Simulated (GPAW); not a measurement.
**Dielectric function and optical constants of GaAs**

Aim: the dielectric function of GaAs, and the optical constants that follow from it.

Program: GPAW 26.7.0. Level of theory: DFT, PBE, plane-wave PAW (GPAW data sets), scalar-relativistic, RPA, optical limit. Results are calculated unless marked as measured.

**1. Starting point**

Symmetry: F-43m, No. 216, cubic system. The conventional cell has a = 5.654 Å, b = 5.654 Å, c = 5.654 Å, α = 90.00°, β = 90.00°, γ = 90.00°. Nearest to As lie 4 Ga at 2.45 Å. Ga has 4 As at 2.45 Å nearest. Farther neighbours are not listed.

**2. Ground state**

The self-consistent density comes first; it also tells whether there is a gap, which decides the occupations and the need for a Drude term.

This step: DFT, PBE, plane-wave PAW (GPAW data sets), scalar-relativistic, ground state (GPAW 26.7.0).

gs.py reads:

```python
from ase import Atoms
from ase.dft.bandgap import bandgap
from gpaw import GPAW, PW, FermiDirac

atoms = Atoms(['As', 'Ga'],
              cell=[[0.000000000000, 2.826850000000, 2.826850000000],
                    [2.826850000000, 0.000000000000, 2.826850000000],
                    [2.826850000000, 2.826850000000, 0.000000000000]],
              scaled_positions=[[0.750000000000, 0.750000000000, 0.750000000000],
                                [0.000000000000, 0.000000000000, 0.000000000000]],
              pbc=[True, True, True])
atoms.calc = GPAW(mode=PW(500), xc='PBE', kpts={'size': (8, 8, 8), 'gamma': True},
                  occupations=FermiDirac(0.05), maxiter=150, txt='gs.txt')
print('energy (eV)', atoms.get_potential_energy())
print('Fermi level (eV)', atoms.calc.get_fermi_level())
print('valence electrons', atoms.calc.get_number_of_electrons())
print('gap (eV)', bandgap(atoms.calc, output=None)[0])
print('direct gap (eV)', bandgap(atoms.calc, direct=True, output=None)[0])
atoms.calc.write('gs.gpw')
```

On the command line:

```sh
$ OMP_NUM_THREADS=1 python gs.py
```

Numbers of over 12 decimals in the logs are rounded to 6 here.

Log:

```text
__  _  _
 | _ |_)|_||  |
 |__||  | ||/\| - 26.7.0

Versions:
  Python: 3.12.14
  ASE:    3.29.0
  Numpy:  2.5.5
  Scipy:  1.18.1
  Libxc:  7.0.0

Input parameters:
  mode=PW(ecut=500.0),
  kpts=MonkhorstPack(size=(8, 8, 8), gamma=True),
  maxiter=150,
  occupations=Occupations(name='fermi-dirac', width=0.05, fixmagmom=False),
  xc=XC(name='PBE')

Diagonalizing LCAO Hamiltonian
Converting LCAO to pw mode

                    As

       Ga

Atoms  # Å, Bohr magnetons
|   | symbol |        x |        y |        z |    initial magnetic moments |
| 0 |     As | 4.240275 | 4.240275 | 4.240275 | ( 0.0000,  0.0000,  0.0000) |
| 1 |     Ga | 0.000000 | 0.000000 | 0.000000 | ( 0.0000,  0.0000,  0.0000) |

Unit cell  # Å
| periodic |        x |        y |        z |  lengths |    angles |
|      yes | 0.000000 | 2.826850 | 2.826850 | 3.997770 | 60.000000 |
|      yes | 2.826850 | 0.000000 | 2.826850 | 3.997770 | 60.000000 |
|      yes | 2.826850 | 2.826850 | 0.000000 | 3.997770 | 60.000000 |

Number of symmetries: 24
Symmetry operations  # r_c * U_cc + t_c -> r_c
|    | kind |            matrix            |
|  0 |  E   |  1, 0, 0,  0, 1, 0,  0, 0, 1 |
|  1 |  σ   |  1, 0, 0,  0, 0, 1,  0, 1, 0 |
|  2 |  σ   |  1, 0,-1,  0, 1,-1,  0, 0,-1 |
|  3 |  C3  |  1, 0,-1,  0, 0,-1,  0, 1,-1 |
|  4 |  C3  |  1,-1, 0,  0,-1, 1,  0,-1, 0 |
|  5 |  σ   |  1,-1, 0,  0,-1, 0,  0,-1, 1 |
|  6 |  σ   |  0, 1, 0,  1, 0, 0,  0, 0, 1 |
|  7 |  C3  |  0, 1, 0,  0, 0, 1,  1, 0, 0 |
|  8 |  C2  |  0, 1,-1,  1, 0,-1,  0, 0,-1 |
|  9 |  S4  |  0, 1,-1,  0, 0,-1,  1, 0,-1 |
| 10 |  C3  |  0, 0, 1,  1, 0, 0,  0, 1, 0 |
| 11 |  σ   |  0, 0, 1,  0, 1, 0,  1, 0, 0 |
| 12 |  S4  |  0, 0,-1,  1, 0,-1,  0, 1,-1 |
| 13 |  C3  |  0, 0,-1,  0, 1,-1,  1, 0,-1 |
| 14 |  S4  |  0,-1, 1,  1,-1, 0,  0,-1, 0 |
| 15 |  C2  |  0,-1, 1,  0,-1, 0,  1,-1, 0 |
| 16 |  C3  |  0,-1, 0,  1,-1, 0,  0,-1, 1 |
| 17 |  S4  |  0,-1, 0,  0,-1, 1,  1,-1, 0 |
| 18 |  S4  | -1, 1, 0, -1, 0, 1, -1, 0, 0 |
| 19 |  C3  | -1, 1, 0, -1, 0, 0, -1, 0, 1 |
| 20 |  C3  | -1, 0, 1, -1, 1, 0, -1, 0, 0 |
| 21 |  S4  | -1, 0, 1, -1, 0, 0, -1, 1, 0 |
| 22 |  σ   | -1, 0, 0, -1, 1, 0, -1, 0, 1 |
| 23 |  C2  | -1, 0, 0, -1, 0, 1, -1, 1, 0 |

BZ-sampling:
  Number of BZ points: 512
  Number of IBZ points: 29

  Monkhorst-Pack size: [8, 8, 8]
  Monkhorst-Pack shift: [0.0625, 0.0625, 0.0625]

K-points  # in reciprocal-cell coordinates
|     |                                coordinates |     weight |
|   0 | (  0.00000000,   0.00000000,   0.00000000) | 0.00195312 |
|   1 | (  0.12500000,   0.12500000,   0.00000000) | 0.01171875 |
|   2 | (  0.12500000,   0.12500000,   0.12500000) | 0.01562500 |
|   3 | (  0.25000000,   0.12500000,   0.12500000) | 0.02343750 |
|   4 | (  0.25000000,   0.25000000,   0.00000000) | 0.01171875 |
|   5 | (  0.25000000,   0.25000000,   0.12500000) | 0.04687500 |
|   6 | (  0.25000000,   0.25000000,   0.25000000) | 0.01562500 |
|   7 | (  0.37500000,   0.25000000,  -0.37500000) | 0.04687500 |
|   8 | (  0.37500000,   0.25000000,   0.12500000) | 0.04687500 |
|   9 | (  0.37500000,   0.25000000,   0.25000000) | 0.04687500 |
| ... |                                            |            |
|  28 | (  0.50000000,   0.50000000,   0.50000000) | 0.00781250 |

Plane wave coefficients: 1174
Cutoff: 500.0 eV

Spin-components: 1 (collinear spins)
Bands:           8
Projectors:      10
Spin-degeneracy: 2
Datatype:        complex128

Parallelization:
  kpt:    1
  domain: 1
  band:   1

Density:
  Valence electrons: 8.0
  Components: 1
  Grid points: [21 21 21]
  Charge: 0.0  # |e|

Potential:
  Grid points: [21 21 21]

species:
  As:
    name:    Arsenic
    id:
    Z:       33.0
    valence: 5
    core:    28
    charge:  0.0  # [|e|]
    compensation charges:
      type: gauss
      rc: 0.33  # [Å]
      lmax: 2
    cutoffs:
      filter: 1.87  # [Å]
      core: 2.96  # [Å]
    projectors
    | kind |    occ | energy [eV] | rcut [Å] |
    |   4s |  2.000 |     -14.487 |    1.058 |
    |   4p |  3.000 |      -5.196 |    1.058 |
    |    s |        |      12.725 |    1.058 |
    |    p |        |      22.016 |    1.058 |
    |    d |        |       0.000 |    1.058 |

    Using partial waves for As as LCAO basis

  Ga:
    name:    Gallium
    id:
    Z:       31.0
    valence: 3
    core:    28
    charge:  0.0  # [|e|]
    compensation charges:
      type: gauss
      rc: 0.37  # [Å]
      lmax: 2
    cutoffs:
      filter: 2.06  # [Å]
      core: 4.17  # [Å]
    projectors
    | kind |    occ | energy [eV] | rcut [Å] |
    |   4s |  2.000 |      -8.945 |    1.164 |
    |   4p |  1.000 |      -2.580 |    1.164 |
    |    s |        |      18.266 |    1.164 |
    |    p |        |      24.631 |    1.164 |
    |    d |        |       0.000 |    1.164 |

    Using partial waves for Ga as LCAO basis

Reference energy: -114387.645129  # eV

eigensolver:
  PPCG
  Converge bands: occupied
  niter=2

density mixing:
  MSR1-Mixer
  Pratt-step length: 0.05
  Maximum mixing coefficient: 0.75
  Old densities: 10
  SVD Regularization: 0.005
  Good broyden scale: 1.0
  Trust region scale: 1.0
  Backstep threshold: 4.0
  History deletion threshold: 6.0
  Fourier metric: weight=20.0, sigma=0.015

occupation numbers:
  Fermi-Dirac:
    width: 0.0500  # eV

poisson solver:
  ecut: 4000.0  # eV

xc functional:
  name: PBE with 2 nearest neighbor stencil

convergence criteria:
- Maximum [total energy] change in last 3 cyles: 0.0005 eV / valence electron
- Maximum integral of absolute [dens]ity change: 0.0001 electrons / valence electron
- Maximum integral of absolute [eigenst]ate change: 4e-08 eV^2 / valence electron
maximum number of iterations: 150

SCF iterations
|iter     |      energy | eigst |  dens |
|iter:   1||   -8.316399 | -0.65 |       |
|iter:   2||   -8.299333 | -2.94 | -0.89 |
|iter:   3||   -8.226486 | -2.06 | -0.92 |
|iter:   4||   -8.228441 | -3.69 | -1.52 |
|iter:   5||   -8.228729c| -4.59 | -2.04 |
|iter:   6||   -8.228750c| -5.82 | -2.77 |
|iter:   7||   -8.228750c| -7.21 | -3.53 |
|iter:   8||   -8.228751c| -8.31c| -4.08c|

Converged in 8 steps
SCF loop duration: 5.098 s (0.637 s/step)
Energy contributions relative to reference atoms: (reference = -114387.645129)

Energy contributions:
  Kinetic:          26.975242
  Coulomb:         -23.864105
  Zero:              0.019221
  External:          0.000000
  Xc:              -11.359102
  Entropy:          -0.000014
  Spinorbit:         0.000000
  ----------------------------
  Free energy:      -8.228757
  Extrapolated:     -8.228751

dipole moment: (-10.953537, -10.953537, -10.953537)  # |e|*Ang

Fermi level: 5.244
Eigenvalues  # (at kpt = [0.000, 0.000, 0.000])
| band index |      eig [eV] | occ [0-2] |
|          0 |        -7.775 |     2.000 |
|          1 |         4.921 |     1.997 |
|          2 |         4.921 |     1.997 |
|          3 |         4.921 |     1.997 |
|          4 |         5.508 |     0.010 |
|          5 |         8.695 |     0.000 |
|          6 |         8.695 |     0.000 |
|          7 |         8.695 |     0.000 |

Gap: 0.587 eV
Transition (v -> c):
  (s=0, k=0, n=3, [0.00, 0.00, 0.00]) -> (s=0, k=0, n=4, [0.00, 0.00, 0.00])
No difference between direct/indirect transitions

--- standard output ---
energy (eV) -8.228751
Fermi level (eV) 5.243737
valence electrons 8.0
gap (eV) 0.586717
direct gap (eV) 0.586717
```

Run time: 6.5 s. Hardware: 1 thread of Arm Neoverse V1, shared host; peak memory 0.13 GiB.

Numbers from this step:

```
energy                 : -8.229 eV
Fermi energy           : 5.244 eV
gap on the k-mesh      : 0.5867 eV
direct gap on the mesh : 0.5867 eV
electrons              : 8
```

There is a gap, 0.59 eV on this mesh (points off the mesh can give less), so no carriers' term is needed.

**3. Bands for the response**

At the fixed density, many empty bands are solved on the mesh of the response, since the spectrum sums over them.

This step: DFT, PBE, plane-wave PAW (GPAW data sets), scalar-relativistic, bands at fixed density (GPAW 26.7.0).

nscf.py reads:

```python
from ase.dft.bandgap import bandgap
from gpaw import GPAW, FermiDirac

calc = GPAW('gs.gpw').fixed_density(kpts={'size': (14, 14, 14), 'gamma': True}, nbands=49, convergence={'bands': 43},
                                    occupations=FermiDirac(0.001), txt='nscf.txt')
print('gap (eV)', bandgap(calc, output=None)[0])
print('direct gap (eV)', bandgap(calc, direct=True, output=None)[0])
print('top band over the Fermi level (eV)', min(calc.get_eigenvalues(kpt=k)[42] for k in range(len(calc.get_ibz_k_points()))) - calc.get_fermi_level())
calc.write('full.gpw', mode='all')
```

On the command line:

```sh
$ OMP_NUM_THREADS=1 python nscf.py
```

Log:

```text
Diagonalizing LCAO Hamiltonian
Converting LCAO to pw mode
convergence criteria:
- Maximum integral of absolute [eigenst]ate change: 4e-08 eV^2 / valence electron
maximum number of iterations: 150

SCF iterations
|iter     |      energy | eigst |  dens |
|iter:   1||             | +4.16 |       |
|iter:   2||             | +2.80 |       |
|iter:   3||             | +1.79 |       |
|iter:   4||             | +0.52 |       |
|iter:   5||             | -0.64 |       |
|iter:   6||             | -1.74 |       |
|iter:   7||             | -2.65 |       |
|iter:   8||             | -3.64 |       |
|iter:   9||             | -4.51 |       |
|iter:  10||             | -5.41 |       |
|iter:  11||             | -6.18 |       |
|iter:  12||             | -6.79 |       |
|iter:  13||             | -7.36 |       |
|iter:  14||             | -7.76c|       |
SCF steps: 14
  __  _  _
 | _ |_)|_||  |
 |__||  | ||/\| - 26.7.0

Versions:
  Python: 3.12.14
  ASE:    3.29.0
  Numpy:  2.5.5
  Scipy:  1.18.1
  Libxc:  7.0.0

Input parameters:
  mode=PW(ecut=500.0),
  convergence={'bands': 43},
  gpts=array([21, 21, 21]),
  kpts=MonkhorstPack(size=(14, 14, 14), gamma=True),
  maxiter=150,
  nbands=49,
  occupations=Occupations(name='fermi-dirac', width=0.001, fixmagmom=False),
  parallel={},
  xc=XC(name='PBE')

--- standard output ---
gap (eV) 0.586717
direct gap (eV) 0.586717
top band over the Fermi level (eV) 41.554616
```

Wall time 2.6 min (1 thread); peak memory 0.25 GiB.

**4. Dielectric function, RPA**

Local fields let the induced charge screen the field inside the cell, which as a rule lowers ε, most along directions where the density is uneven.

This step: DFT, PBE, plane-wave PAW (GPAW data sets), scalar-relativistic, RPA, optical limit (GPAW 26.7.0).

df.py reads:

```python
from gpaw.response.df import DielectricFunction

df = DielectricFunction('full.gpw', frequencies={'type': 'nonlinear', 'domega0': 0.03, 'omega2': 8},
                        ecut=60,
                        eta=0.2,
                        nbands=43,
                        txt='df.txt')
for direction in ['x']:
    df.get_dielectric_function(xc='RPA', direction=direction, filename=f'df_{direction}.csv')
```

On the command line:

```sh
$ OMP_NUM_THREADS=1 python df.py
```

Log:

```text
Using integrator: PointIntegrator
NonLinearFrequencyDescriptor(from 0.000 to 58.991 eV, 486 points)
Nonperiodic BCs:  [False False False]
Using integrator: PointIntegrator
NonLinearFrequencyDescriptor(from 0.000 to 58.991 eV, 486 points)
Nonperiodic BCs:  [False False False]

Calculating chi0 body with:
    Ground state adapter containing:
    Number of spins: 1
    Number of kpoints: 2744
    Number of irreducible kpoints: 104
    Number of completely occupied states: 4
    Number of partially occupied states: 4

    Linear response parametrization:
    q_c: [0.0, 0.0, 0.0]
    Number of frequency points: 486
    Planewave cutoff: 60.0
    Number of bands: 43
    Number of planewaves: 59
    Broadening (eta): 0.2

Integrating chi0 body.

Symmetries of q_c:
    Direct symmetries (Uq -> q): 24
    Indirect symmetries (TUq -> q): 24
In total 48 allowed symmetries.

104 groups of equivalent kpoints. 96.209913% reduction.

Integral kind: spectral function

Calculating chi0 optical extensions with:
    Ground state adapter containing:
    Number of spins: 1
    Number of kpoints: 2744
    Number of irreducible kpoints: 104
    Number of completely occupied states: 4
    Number of partially occupied states: 4

    Linear response parametrization:
    Number of frequency points: 486
    Planewave cutoff: 60.0
    Number of bands: 43
    Number of planewaves: 59
    Broadening (eta): 0.2
Integrating chi0 head and wings.

Symmetries of q_c:
    Direct symmetries (Uq -> q): 24
    Indirect symmetries (TUq -> q): 24
In total 48 allowed symmetries.

104 groups of equivalent kpoints. 96.209913% reduction.

Integral kind: spectral function wings
```

It took 13 s on 1 thread; peak memory 0.28 GiB.

Numbers from this step:

```
electronic dielectric constant ε∞, mean over x, y and z (by symmetry where fewer were run) : 13.62
centre of weight of the strongest loss peak in the window                                  : 16.46 eV
```

Sum at mesh points, not converged in k; values under the direct gap are tails of Lorentzian lines. Im ε, E ∥ x against photon energy; read off at these points:

```csv
photon energy (eV),"Im ε, E ∥ x"
0.0,0
0.6,3.03
1.0,1.44
2.0,7.08
3.0,10.3
4.0,14.7
4.3,18.7
5.0,11.5
6.0,7.94
7.0,3.69
8.0,2.71
9.0,2.09
10.0,1.41
11.0,1.09
12.0,0.741
13.0,0.525
14.0,0.470
15.0,0.377
16.0,0.334
17.0,0.286
18.0,0.249
19.0,0.199
20.0,0.153
21.0,0.138
22.0,0.134
23.0,0.122
24.0,0.114
25.0,0.118
26.0,0.102
27.0,0.0950
28.0,0.0896
29.0,0.0645
30.0,0.0578
31.0,0.0554
32.0,0.0478
33.0,0.0481
34.0,0.0566
35.0,0.0503
36.0,0.0329
```

Sum at mesh points, not converged in k. Table of reflectivity at normal incidence, E ∥ x by photon energy; read off at these points:

```csv
photon energy (eV),"reflectivity at normal incidence, E ∥ x (%)"
0.0,32.9
1.0,31.7
2.0,38.2
3.0,37.1
4.0,43.1
5.0,54.4
6.0,46.8
6.7,56.7
7.0,54.0
8.0,51.0
9.0,46.8
10.0,49.6
11.0,46.9
12.0,47.4
13.0,44.4
14.0,35.0
15.0,29.5
16.0,22.8
17.0,15.4
18.0,12.8
19.0,8.54
20.0,6.24
21.0,4.84
22.0,3.51
23.0,2.74
24.0,2.08
25.0,1.80
26.0,1.62
27.0,1.31
28.0,1.23
29.0,1.07
30.0,0.798
31.0,0.740
32.0,0.601
33.0,0.501
34.0,0.490
35.0,0.487
36.0,0.421
```

Sum at mesh points, not converged in k; values under the direct gap are tails of Lorentzian lines. Table of loss function −Im 1/ε at q → 0, E ∥ x by energy loss; read off at these points:

```csv
energy loss (eV),"loss function −Im 1/ε at q → 0, E ∥ x"
0.0,0
1.0,0.00881
2.0,0.0243
3.0,0.0541
4.0,0.0492
5.0,0.0752
6.0,0.114
7.0,0.146
8.0,0.196
9.0,0.269
10.0,0.321
11.0,0.436
12.0,0.602
13.0,0.979
14.0,1.62
15.0,2.46
16.0,2.99
16.2,3.15
17.0,2.77
18.0,2.43
19.0,1.56
20.0,0.989
21.0,0.727
22.0,0.550
23.0,0.427
24.0,0.338
25.0,0.322
26.0,0.267
27.0,0.227
28.0,0.209
29.0,0.144
30.0,0.116
31.0,0.109
32.0,0.0878
33.0,0.0836
34.0,0.0971
35.0,0.0865
36.0,0.0549
```

Sum at mesh points, not converged in k; values under the direct gap are tails of Lorentzian lines. Table of Im ε, E ∥ x by photon energy; read off at these points:

```csv
photon energy (eV),without local fields,with local fields
0.0,0,0
2.0,7.87,7.08
4.0,19.2,14.7
4.2,22.7,18.1
4.3,22.4,18.7
6.0,8.92,7.94
8.0,2.72,2.71
10.0,1.25,1.41
12.0,0.649,0.741
14.0,0.431,0.470
16.0,0.261,0.334
18.0,0.163,0.249
20.0,0.114,0.153
22.0,0.0871,0.134
24.0,0.0724,0.114
26.0,0.0433,0.102
28.0,0.0375,0.0896
30.0,0.0304,0.0578
32.0,0.0270,0.0478
34.0,0.0232,0.0566
36.0,0.0144,0.0329
```

Optical constants at common wavelengths, from n + ik = √ε:

```csv
wavelength (nm),n,k,R (%),1/α
1550,3.45,0.265,30.6,466 nm
1064,3.69,0.255,33.1,332 nm
633,4.03,0.815,37.9,62 nm
532,3.72,1.290,37.9,33 nm
450,3.55,1.418,37.5,25 nm
365,3.42,1.576,37.9,18 nm
308,3.64,2.068,43.6,12 nm
```

Below the direct gap, k and the depth come from the tails of the Lorentzian lines, not from transitions.

Rows near the edge hang on the gap, which this functional as a rule makes too small, and phonon-assisted absorption is left out.

**5. What came out**

```json
{"electronic dielectric constant ε∞, mean over x, y and z (by symmetry where fewer were run) (RPA)": "13.6", "centre of weight of the strongest loss peak in the window, first axis": "16.5 eV"}
```

What this shows: At this level (PBE, RPA) GaAs has ε∞ = 13.6 and n = 3.45 at 1550 nm. On the mesh the gap is 0.59 eV and the least direct gap 0.59 eV. Local fields change the static value along x from 14.98 to 13.62 (-9 %). Excitons and phonon-assisted transitions are missing; PBE gaps are as a rule too small, which pulls the onset down and ε∞ up. The sum runs over mesh points 0.14 Å⁻¹ apart with no interpolation, so peaks are partly noise of the mesh; over so small a direct gap single mesh points weigh heavily, so ε∞, n and their changes from run to run can be far off.

[Machine, clock and banner lines and Python warnings are left out of the logs.]

[Logs are printed without paths, hosts, clocks, repeated set-up lines and the standing remarks that a program may print on its own settings, such as how far it seeks lower states.]

[Hosts, paths, dates, database ids (printed as entryN), source tags and the programs' standing remarks are cut or masked in the printed files.]
